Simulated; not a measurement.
An input for the program (CdBr2 (layers cut from the bulk crystal)):

```yaml
crystal:
  lattice:
    - [3.9159123569, 0.0, 0.0]
    - [-1.9579561785, 3.3912795801, 0.0]
    - [0.0, 0.0, 53.8]
  atoms:
    - { symbol: Br, position: [0.0, 0.0, 0.3579473962] }
    - { symbol: Cd, position: [0.3333333333, 0.6666666667, 0.3871938501] }
    - { symbol: Br, position: [0.6666666667, 0.3333333333, 0.4162717389] }
    - { symbol: Br, position: [0.0, 0.0, 0.4709187611] }
    - { symbol: Cd, position: [0.6666666667, 0.3333333333, 0.4999806961] }
    - { symbol: Br, position: [0.3333333333, 0.6666666667, 0.529031968] }
    - { symbol: Br, position: [0.0, 0.0, 0.5837257177] }
    - { symbol: Cd, position: [0.3333333333, 0.6666666667, 0.6128104114] }
    - { symbol: Br, position: [0.6666666667, 0.3333333333, 0.6420526038] }
  periodic: [true, true, false]
kpoints:
  mp_grid: { grid: [6, 6, 1] }
  band_path:
    path: [[0.0, 0.0, 0.0], [0.5, 0.0, 0.0], [0.3333333333, 0.3333333333, 0.0]]
    npoints: 1
hamiltonian:
  xc: pbesol
scf:
  occupations: { method: fixed }
  n_extra_bands: 14
magnetization:
  noncollinear: true
  spin_orbit: true
output:
  eigenvalues: true
  forces: true
  stress: true
```

```sh
dft run input.yaml --threads 4 --pin off --max-ram 17510MiB --backend cpu --events-out ev --progress --plain --runs-dir out
```

Question: How long will it take on 4 threads of Arm Neoverse V2, shared host, and how much memory?

It took 97 s; on shared hardware allow 48 s to 3.2 min. Peak host memory was 5.0 GiB. The sizes that set the cost: 14147 plane waves a state, 7 irreducible k points and 10 SCF cycles.

[Paths, hosts, dates, memory and timing lines, banners, echoed tables and standing remarks are left out of the program output.]

[Logs are printed without paths, hosts, clocks, repeated set-up lines and the standing remarks that a program may print on its own settings, such as how far it seeks lower states.]

[Runs of the session that timed out or met a known fault of the program may be left out.]

[Cells called generated may have been cut or substituted from an entry of the Crystallography Open Database or the Materials Project.]

[Hosts, paths, dates, database ids (printed as entryN), source tags and the programs' standing remarks are cut or masked in the printed files.]
